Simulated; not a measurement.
**A Hubbard U under G0W0: GaN (P6_3mc)**

Aim: G0W0 for GaN (P6_3mc) as the U on Ga d of the start is raised.

Main program and level: unnamed code; G0W0 on a series of starts, plane waves, PAW.

The database entry behind the starting cell has ideal inner coordinates that were not refined, so it need not match the best structure at ambient conditions.

## (1) The structure

It takes space group P6_3mc (No. 186, hexagonal). Conventional cell: a = 3.190 Å, b = 3.190 Å, c = 5.189 Å, α = 90.00°, β = 90.00°, γ = 120.00°. Nearest to Ga lie 4 N at 1.95 Å. N has 4 Ga at 1.95 Å nearest. Farther neighbours and most contacts between anions are not listed.

The cell and positions come from the Crystallography Open Database and are kept as given unless a step says otherwise.

## (2) Start PBE

Now the one-shot GW correction: screening in the RPA, then the self-energy of the levels asked for. This step takes PAW set soft_1 files.

This step: G0W0 on PBE, plane waves, PAW; PAW set soft_1.

The input, input.yaml:

```yaml
crystal:
  lattice:
    - [3.19, 0.0, 0.0]
    - [-1.595, 2.7626210381, 0.0]
    - [0.0, 0.0, 5.189]
  atoms:
    - { symbol: Ga, position: [0.6666666667, 0.3333333333, 0.0] }
    - { symbol: Ga, position: [0.3333333333, 0.6666666667, 0.5] }
    - { symbol: "N", position: [0.6666666667, 0.3333333333, 0.375] }
    - { symbol: "N", position: [0.3333333333, 0.6666666667, 0.875] }
kpoints:
  mp_grid: { grid: [9, 9, 4] }
hamiltonian:
  xc: pbe
  pseudopotentials: { kind: paw, paw: { folder: soft_1 } }
scf:
  occupations: { method: fixed }
gw:
  n_empty_bands: 190
  ecut_chi: 150.0
  qp_bands: [v2, c2]
  qp_kpoints: band_edges
  screening: { model: contour_deformation }
```

Run with:

```console
> dft run input.yaml --threads 4 --pin off --max-ram 138240MiB --backend cuda --events-out ev --progress --plain --runs-dir out --devices 1 --max-vram 26GiB
```

Numbers of over 12 decimals in the logs are rounded to 6 here.

The log of the run:

```text
GPUs: using 1 of 1 available (devices: 1).
Engine: dft, x86_64-unknown-linux-gnu
Pseudopotentials: kind: paw
Pseudopotential: Ga, paw, valence charge 13, recommended cutoff 420 eV (normal), soft_1/Ga.paw
Pseudopotential: N, paw, valence charge 5, recommended cutoff 420 eV (normal), soft_1/N.paw
Functional definition: PBE
  parameter kappa = 0.804
  parameter beta = 0.066725
  exchange = pbe_x(kappa = kappa, mu = beta*pi^2/3)
  correlation = pbe_c(beta = beta)
device memory: the entry about to start is reckoned to put 1.0 GiB on a device that reports 74.9 GiB free (of which the cap on the GPU budget leaves the run 26.0 GiB)
GPU FFT provider: cuFFT
GPU libraries: cuBLAS 13.8.2, cuFFT 12.4.0, cuSOLVER 12.3.4
Crystal: 4 atoms, lattice volume = 45.729 Å³
Basis set: ecut = 420 eV, 917 PW (Γ)
Bands: 22, of which v1, the nominal top of the filled ones, is band 18 counted from 1 (17 counted from 0)
Symmetry: 12 space group operations
Space group: P63mc (ITA 186), of the structure as read, at distance tolerance 3.6e-5 Å
k-points: 36 of 324 (time reversal used)
Non-local potential: Ga, projectors of the file, l = 0: 2, l = 1: 2, l = 2: 3, l = 3: 1
Non-local potential: N, projectors of the file, l = 0: 2, l = 1: 2, l = 2: 1
PAW form: soft (Blöchl's): semilocal exchange-correlation on the pseudo side does not see the compensation charge
PAW one-centre angular grid: Ga, 590 points (default); XC on 64 Gauss nodes
PAW one-centre angular grid: N, 110 points (default); XC on 64 Gauss nodes
Initial density: superposition of atomic densities (chi_scale 0.1, normalization cell, long waves kept (reshape's long-wave potential 0.00 eV rms))
Initial wavefunctions: pseudopotential atomic-orbital guess
GPU buffer pool allocated for 20736 grid points (all kernels)
GPU transforms: local potential and band sums: pruned to the plane-wave sphere, on 24×24×36
Functional: x = pbe(κ = 0.804, μ = 0.219515), c = pbe(β = 0.066725)
SCF iter   1: F=—  HF=-8337.205211 eV  |F-HF|=—  |Δ(HF+E_count)|=         —  Δρ=1.13e-1  dr2=5.08e0  ethr=3.10e-3  ⟨swp⟩=4.0  Hψ=2836  notcnv=0  defer=11
preconditioner: auto → Resta (q_TF=auto, 2.622 Å⁻¹)  ε∞=4.8  [insulator: Δε(μ)=2.712 eV  Ē_g=16.855 eV  n_scr=22 (ndim 8)  ℏωp=32.9 eV  f_vac=0.000  ε∞_Penn≈4.8]
SCF iter   2: F=—  HF=-8335.923052 eV  |F-HF|=—  |Δ(HF+E_count)|=    1.28e0  Δρ=4.68e-2  dr2=5.37e-1  ethr=3.10e-3  ⟨swp⟩=2.0  Hψ=1849  notcnv=0  defer=24
SCF iter   3: F=—  HF=-8335.837982 eV  |F-HF|=—  |Δ(HF+E_count)|=   8.51e-2  Δρ=1.84e-2  dr2=1.11e-1  ethr=1.49e-3  ⟨swp⟩=2.0  Hψ=1011  notcnv=0  defer=69
SCF iter   4: F=—  HF=-8335.825068 eV  |F-HF|=—  |Δ(HF+E_count)|=   1.29e-2  Δρ=3.27e-3  dr2=5.99e-3  ethr=3.09e-4  ⟨swp⟩=3.0  Hψ=1510  notcnv=0  defer=70
SCF iter   5: F=—  HF=-8335.823590 eV  |F-HF|=—  |Δ(HF+E_count)|=   1.48e-3  Δρ=2.79e-3  dr2=2.13e-3  ethr=1.66e-5  ⟨swp⟩=2.0  Hψ=1508  notcnv=0  defer=70
SCF iter   6: F=—  HF=-8335.825039 eV  |F-HF|=—  |Δ(HF+E_count)|=   1.45e-3  Δρ=7.29e-4  dr2=1.92e-4  ethr=5.92e-6  ⟨swp⟩=2.9  Hψ=1514  notcnv=0  defer=70
SCF iter   7: F=—  HF=-8335.825203 eV  |F-HF|=—  |Δ(HF+E_count)|=   1.64e-4  Δρ=1.19e-4  dr2=7.50e-6  ethr=5.33e-7  ⟨swp⟩=2.0  Hψ=1471  notcnv=0  defer=64
SCF iter   8: F=—  HF=-8335.825212 eV  |F-HF|=—  |Δ(HF+E_count)|=   9.10e-6  Δρ=1.72e-5  dr2=1.11e-7  ethr=2.08e-8  ⟨swp⟩=2.0  Hψ=1440  notcnv=0
SCF iter   9: F=-8335.825212 eV  HF=-8335.825212 eV  |F-HF|=2.85e-9  |Δ(HF+E_count)|=   1.69e-7  Δρ=2.52e-6  dr2=3.13e-9  ethr=2.78e-10  ⟨swp⟩=4.1  Hψ=2603  notcnv=0
SCF 1 converged in 9 iterations: F = -8335.825212 eV  dr2 = 3.13e-9
[...]
device memory: the entry about to start is reckoned to put 1.2 GiB (of the 1.2 GiB reckoned in all, the device holds 0.1 GiB already) on a device that reports 78.4 GiB free (of which the cap on the GPU budget leaves the run 25.9 GiB)
NSCF: frozen V_eff on 36 k-points, pencils in batches of 32, up to order 88
[...]
NSCF: frozen V_eff on 1 k-points
device memory: the entry about to start is reckoned to put 0.3 GiB on a device that reports 57.1 GiB free (of which the cap on the GPU budget leaves the run 26.0 GiB)
NSCF: frozen V_eff on 1 k-points
SCF converged after 9 iterations
Free energy (F): -8335.825212 eV
Harris-Foulkes:  -8335.825212 eV  (|F-HF|=2.85e-9)
Internal energy: -8335.825212 eV  (E = F + TS)
E sigma→0 (E₀):  -8335.825212 eV
Fermi energy:    9.677822 eV
--- Per-component energies (eV) ---
  E_band       = -10.903601
  E_kinetic    = 481.902083
  E_local      = -2834.596863  (includes V_loc(G=0)·N_el)
  E_nonlocal   = -109.349612
  E_hartree    = 1792.770810
  E_xc         = -244.719636
  E_vxc        = -261.997891  (∫ρ·V_xc dr)
  E_paw        = -4249.324956  (= ΣΔE_a)
  E_vpaw       = -872.405406  (= ΣTr[D̂ρ^β])
  E_aug_tail   = 0.001510  (compensation charges beyond the density's cutoff)
  E_ewald      = -3172.508547
  E_smearing   = -0.000000  (= −TS)
  E_closure    = 0.000000  (closes the sum)
  Σ components = -8335.825212   (vs F -8335.825212, Δ=0.00e0)
--- Band table (eV; the first three rows and the last of 36) ---
  k-point 0: bands = [... 14 lower, 8.6339, 9.6140, 9.6778, 9.6778, 11.5693, 13.9217, 18.8620, 19.5625]
  k-point 1: bands = [... 14 lower, 8.7803, 8.7803, 9.5183, 9.5183, 12.7664, 14.0255, 18.4749, 19.2399]
  k-point 2: bands = [... 14 lower, 9.1427, 9.1427, 9.1427, 9.1427, 13.9044, 13.9044, 18.1593, 18.1593]
  k-point 35: bands = [... 14 lower, 5.5075, 5.5075, 8.1861, 8.1861, 16.0942, 16.0942, 16.9759, 16.9759]
--- G₀W₀: contour deformation, 7 samples at zero and on the imaginary axis and 2 off it, 324 q-points, 190 empty bands' worth ---
  eigenvalues of the whole cell's RPA ε∞ on this k-mesh (on a slab, of 1 + 4πα/V) = 5.6135, 5.6135, 5.8130; static W/v taken at q = 0 is 0.175533
  bands read: the sum over 208 bands ends inside a degenerate multiplet in 1 slot, whose members it reads at an even weight; the widest, k=0: bands 208 to 209 (counted from 1) at 1/2 each
  gw.qp_kpoints: band_edges: 20 of 36 stored k-points solved, in 1 pass; an edge of the gap read off the rows below is read off those points alone
    valence top: of the k-points left out ik 7 came nearest to being solved in a further pass, in band 18 (counted from 1, as in the quasiparticle table): it holds the edge there only if its correction is more favourable than any solved in that band by at least 0.635 eV; those differ by 0.288 eV
    conduction bottom: of the k-points left out ik 16 came nearest to being solved in a further pass, in band 19 (counted from 1, as in the quasiparticle table): it holds the edge there only if its correction is more favourable than any solved in that band by at least 2.036 eV; those differ by 0.620 eV
    ik  band        ε_KS         Σx   Σc(E_QP)       V_xc       Z   E_QP_lin       E_QP  E_QP is
     0    17      9.6778   -23.7896     2.9276   -20.2304  0.7723     9.0416     9.0462  root
     0    18      9.6778   -23.7896     2.9276   -20.2304  0.7723     9.0416     9.0462  root
     0    19     11.5693   -11.6363    -3.6158   -15.7696  0.8078    12.0889    12.0868  root
     0    20     13.9217   -10.2310    -4.4213   -15.2913  0.8139    14.5648    14.5607  root
     1    17      9.5183   -23.6728     2.9887   -20.0302  0.7718     8.8594     8.8645  root
     1    18      9.5183   -23.6728     2.9887   -20.0302  0.7718     8.8594     8.8645  root
     1    19     12.7664   -12.2710    -3.6504   -16.4938  0.7983    13.3415    13.3387  root
     1    20     14.0255   -10.2107    -4.4482   -15.3109  0.8106    14.6819    14.6775  root
     2    17      9.1427   -23.3439     3.0867   -19.5601  0.7708     8.4394     8.4455  root
     2    18      9.1427   -23.3439     3.0867   -19.5601  0.7708     8.4394     8.4455  root
     2    19     13.9044   -10.9094    -4.3119   -15.8906  0.7998    14.5786    14.5737  root
     2    20     13.9044   -10.9094    -4.3119   -15.8906  0.7998    14.5786    14.5737  root
     3    17      9.4914   -23.5635     2.9706   -19.9394  0.7718     8.8328     8.8379  root
     3    18      9.5705   -23.6958     2.9689   -20.0813  0.7719     8.9201     8.9250  root
[...]
33    20     17.4596   -11.2860    -5.5665   -17.9135  0.7673    18.5429    18.5206  root
    35    17      8.1861   -22.2733     3.2659   -18.2412  0.7664     7.4115     7.4199  root
    35    18      8.1861   -22.2733     3.2659   -18.2412  0.7664     7.4115     7.4199  root
    35    19     16.0942    -9.5411    -4.8000   -14.9801  0.8071    16.7387    16.7332  root
    35    20     16.0942    -9.5411    -4.8000   -14.9801  0.8071    16.7387    16.7332  root
```

Elapsed: 28 s, on 1 × NVIDIA H100 80GB HBM3 (shared by 3 runs) with 4 threads of AMD EPYC 7R13 (Zen 3), shared host; peak memory 1.4 GiB; 52 s of CPU time.

Numbers from this step:

* bands summed: 208
* RPA ε∞ on this mesh (eigenvalues): 5.614, 5.614, 5.813
* plane waves in the screening matrix: 197
* q-points in the mesh: 324
* G0W0 gap on the mesh: 3.041 eV
* k of the valence top: 0, 0, 0
* k of the conduction bottom: 0, 0, 0
* starting gap on the mesh: 1.891 eV
* Z at the valence top: 0.7723
* Z at the conduction bottom: 0.8078
* least direct G0W0 gap on the computed points: 3.041 eV

The gap on the mesh goes from 1.89 eV to 3.04 eV, a correction of +1.15 eV. Between the two edge states, bare exchange in place of the xc potential would open the gap by 7.69 eV, and correlation takes back 6.54 eV.

## (3) Start PBE+U(Ga-d,2)

A Hubbard term shifts the chosen shell in the start, and with it the screening and the orbitals.

This step: G0W0 on PBE+U, plane waves, PAW; PAW set soft_1.

Changes to input.yaml since step 2:

```diff
@@ -14,2 +14,5 @@
   xc: pbe
+  hubbard:
+    projectors: ortho-atomic
+    sites: [{ species: Ga, l: d, u_eff: 2.0 }]
   pseudopotentials: { kind: paw, paw: { folder: soft_1 } }
```

The log of the run:

```text
GPUs: using 1 of 1 available (devices: 1).
[...]
GPU FFT provider: cuFFT
GPU libraries: cuBLAS 13.8.2, cuFFT 12.4.0, cuSOLVER 12.3.4
Crystal: 4 atoms, lattice volume = 45.729 Å³
Basis set: ecut = 420 eV, 917 PW (Γ)
Bands: 22, of which v1, the nominal top of the filled ones, is band 18 counted from 1 (17 counted from 0)
Symmetry: 12 space group operations
[...]
k-points: 36 of 324 (time reversal used)
[...]
GPU buffer pool allocated for 20736 grid points (all kernels)
[...]
SCF iter   1: F=—  HF=-8337.183799 eV  |F-HF|=—  |Δ(HF+E_count)|=         —  Δρ=1.13e-1  dr2=5.10e0  ethr=3.10e-3  ⟨swp⟩=4.0  Hψ=2836  notcnv=0  defer=11
[...]
SCF iter   9: F=-8335.797860 eV  HF=-8335.797860 eV  |F-HF|=3.55e-9  |Δ(HF+E_count)|=   3.47e-7  Δρ=2.86e-6  dr2=3.82e-9  ethr=2.78e-10  ⟨swp⟩=4.8  Hψ=2871  notcnv=0
SCF 1 converged in 9 iterations: F = -8335.797860 eV  dr2 = 3.82e-9
[...]
Occupation matrices written to <dir>
[...]
0    17      9.6580   -23.6092     2.8997   -20.0980  0.7724     9.0423     9.0465  root
     0    18      9.6580   -23.6092     2.8997   -20.0980  0.7724     9.0423     9.0465  root
     0    19     11.5714   -11.6291    -3.6151   -15.7655  0.8081    12.0948    12.0927  root
     0    20     13.9236   -10.2113    -4.4197   -15.2753  0.8143    14.5721    14.5679  root
     1    17      9.4992   -23.4979     2.9613   -19.9022  0.7720     8.8601     8.8648  root
     1    18      9.4992   -23.4979     2.9613   -19.9022  0.7720     8.8601     8.8648  root
     1    19     12.7671   -12.2507    -3.6527   -16.4810  0.7986    13.3476    13.3447  root
     1    20     14.0279   -10.1984    -4.4456   -15.3007  0.8110    14.6890    14.6846  root
[...]
35    17      8.1766   -22.1781     3.2491   -18.1727  0.7666     7.4124     7.4204  root
    35    18      8.1766   -22.1781     3.2491   -18.1727  0.7666     7.4124     7.4204  root
    35    19     16.0955    -9.5115    -4.7991   -14.9550  0.8076    16.7453    16.7398  root
    35    20     16.0955    -9.5115    -4.7991   -14.9550  0.8076    16.7453    16.7398  root
[key lines of the parts left out:]
SCF converged after 9 iterations
Free energy (F): -8335.797860 eV
Fermi energy:    9.658006 eV
```

Wall time 27 s (1 × NVIDIA H100 80GB HBM3 (shared by 3 runs) with 4 threads); peak memory 1.5 GiB; 57 s of CPU time.

This step gave:

| Item | Value |
| --- | --- |
| bands summed | 208 |
| RPA ε∞ on this mesh (eigenvalues) | 5.587, 5.587, 5.785 |
| plane waves in the screening matrix | 197 |
| q-points in the mesh | 324 |
| G0W0 gap on the mesh | 3.046 eV |
| k of the valence top | 0, 0, 0 |
| k of the conduction bottom | 0, 0, 0 |
| starting gap on the mesh | 1.913 eV |
| Z at the valence top | 0.7724 |
| Z at the conduction bottom | 0.8081 |
| least direct G0W0 gap on the computed points | 3.046 eV |

Against the run with 9×9×4 mesh, 190 empty bands, screening to 150 eV, PAW set soft_1 files on PBE, the gap moves by +0.006 eV, while the start moved by +0.02 eV.

## (4) Start PBE+U(Ga-d,3)

Changes to input.yaml since step 3:

```diff
@@ -16,3 +16,3 @@
     projectors: ortho-atomic
-    sites: [{ species: Ga, l: d, u_eff: 2.0 }]
+    sites: [{ species: Ga, l: d, u_eff: 3.0 }]
   pseudopotentials: { kind: paw, paw: { folder: soft_1 } }
```

The log of the run:

```text
GPUs: using 1 of 1 available (devices: 1).
[...]
GPU FFT provider: cuFFT
GPU libraries: cuBLAS 13.8.2, cuFFT 12.4.0, cuSOLVER 12.3.4
Crystal: 4 atoms, lattice volume = 45.729 Å³
Basis set: ecut = 420 eV, 917 PW (Γ)
Bands: 22, of which v1, the nominal top of the filled ones, is band 18 counted from 1 (17 counted from 0)
Symmetry: 12 space group operations
[...]
k-points: 36 of 324 (time reversal used)
[...]
1    20     14.0290   -10.1927    -4.4444   -15.2960  0.8112    14.6924    14.6880  root
[...]
35    17      8.1725   -22.1371     3.2421   -18.1426  0.7667     7.4122     7.4201  root
    35    18      8.1725   -22.1371     3.2421   -18.1426  0.7667     7.4122     7.4201  root
    35    19     16.0961    -9.4978    -4.7985   -14.9432  0.8078    16.7484    16.7429  root
    35    20     16.0961    -9.4978    -4.7985   -14.9432  0.8078    16.7484    16.7429  root
[key lines of the parts left out:]
SCF converged after 9 iterations
Free energy (F): -8335.784971 eV
Fermi energy:    9.649059 eV
```

Elapsed: 33 s, on 1 × NVIDIA H100 80GB HBM3 (shared by 3 runs) with 4 threads; peak memory 1.5 GiB; 66 s of CPU time.

This step gave:

```yaml
bands_summed: 208
rpa_eps_infinity_on_this_mesh_eigenvalues: 5.575, 5.575, 5.772
plane_waves_in_the_screening_matrix: 197
g0w0_gap_on_the_mesh: 3.050 eV
k_of_the_valence_top: 0, 0, 0
k_of_the_conduction_bottom: 0, 0, 0
starting_gap_on_the_mesh: 1.923 eV
least_direct_g0w0_gap_on_the_computed_points: 3.050 eV
```

Against the run with 9×9×4 mesh, 190 empty bands, screening to 150 eV, PAW set soft_1 files on PBE+U(Ga-d,2), the gap moves by +0.004 eV.

## (5) Start PBE+U(Ga-d,5)

Changes to input.yaml since step 4:

```diff
@@ -16,3 +16,3 @@
     projectors: ortho-atomic
-    sites: [{ species: Ga, l: d, u_eff: 3.0 }]
+    sites: [{ species: Ga, l: d, u_eff: 5.0 }]
   pseudopotentials: { kind: paw, paw: { folder: soft_1 } }
```

The log of the run:

```text
GPUs: using 1 of 1 available (devices: 1).
[...]
GPU FFT provider: cuFFT
GPU libraries: cuBLAS 13.8.2, cuFFT 12.4.0, cuSOLVER 12.3.4
Crystal: 4 atoms, lattice volume = 45.729 Å³
Basis set: ecut = 420 eV, 917 PW (Γ)
Bands: 22, of which v1, the nominal top of the filled ones, is band 18 counted from 1 (17 counted from 0)
Symmetry: 12 space group operations
[...]
k-points: 36 of 324 (time reversal used)
[...]
1    20     14.0312   -10.1821    -4.4419   -15.2871  0.8115    14.6987    14.6943  root
[...]
35    17      8.1651   -22.0657     3.2301   -18.0893  0.7669     7.4111     7.4188  root
    35    18      8.1651   -22.0657     3.2301   -18.0893  0.7669     7.4111     7.4188  root
    35    19     16.0972    -9.4722    -4.7975   -14.9211  0.8082    16.7541    16.7487  root
    35    20     16.0972    -9.4722    -4.7975   -14.9211  0.8082    16.7541    16.7487  root
[key lines of the parts left out:]
SCF converged after 9 iterations
Free energy (F): -8335.760619 eV
Fermi energy:    9.632800 eV
```

Run time: 34 s. Hardware: 1 × NVIDIA H100 80GB HBM3 (shared by 3 runs) with 4 threads; peak memory 1.5 GiB; 64 s of CPU time.

Numbers from this step:

* bands summed: 208
* RPA ε∞ on this mesh (eigenvalues): 5.554, 5.554, 5.749
* plane waves in the screening matrix: 197
* G0W0 gap on the mesh: 3.058 eV
* k of the valence top: 0, 0, 0
* k of the conduction bottom: 0, 0, 0
* starting gap on the mesh: 1.942 eV
* least direct G0W0 gap on the computed points: 3.058 eV

Against the run with 9×9×4 mesh, 190 empty bands, screening to 150 eV, PAW set soft_1 files on PBE+U(Ga-d,3), the gap moves by +0.008 eV.

## (6) The series

All with 9×9×4 mesh, 190 empty bands, screening to 150 eV, PAW set soft_1 files. Times are wall times on 1 × NVIDIA H100 80GB HBM3 (shared by 3 runs) with 4 threads of AMD EPYC 7R13 (Zen 3), shared host, good to a factor of about two.

```
U on Ga d (eV)  starting gap (eV)  G0W0 gap (eV)  shift (eV)  mean RPA ε∞  time
             0               1.89           3.04       +1.15         5.68  28 s
             2               1.91           3.05       +1.13         5.65  27 s
             3               1.92           3.05       +1.13         5.64  33 s
             5               1.94           3.06       +1.12         5.62  34 s
```

## (7) What came out

```json
{
  "PBE": "start 1.89 eV, G0W0 3.04 eV",
  "PBE+U(Ga-d,2)": "start 1.91 eV, G0W0 3.05 eV",
  "PBE+U(Ga-d,3)": "start 1.92 eV, G0W0 3.05 eV",
  "PBE+U(Ga-d,5)": "start 1.94 eV, G0W0 3.06 eV",
  "known limits": "not at the basis limit; no spin-orbit coupling"
}
```

**Reading.** From 0 to 5 eV the starting gap changes by +0.05 eV and the G0W0 gap by +0.02 eV, while the mean ε∞ goes from 5.68 to 5.62. The correction stays positive over the whole series, so no start here reproduces itself. Bands and cutoff are finite, so the gap is not at the basis limit. The miss can reach some tenths of an eV and take either sign; the mesh is an error of its own. The many-body steps are scalar-relativistic: spin-orbit coupling is not in them.

[Paths, hosts, dates, memory and timing lines, banners, echoed tables and standing remarks are left out of the program output.]

[Logs are printed without paths, hosts, clocks, repeated set-up lines and the standing remarks that a program may print on its own settings, such as how far it seeks lower states.]

[Runs of the session that timed out or met a known fault of the program may be left out.]

[Cells called generated may have been cut or substituted from an entry of the Crystallography Open Database or the Materials Project.]

[Hosts, paths, dates, database ids (printed as entryN), source tags and the programs' standing remarks are cut or masked in the printed files.]
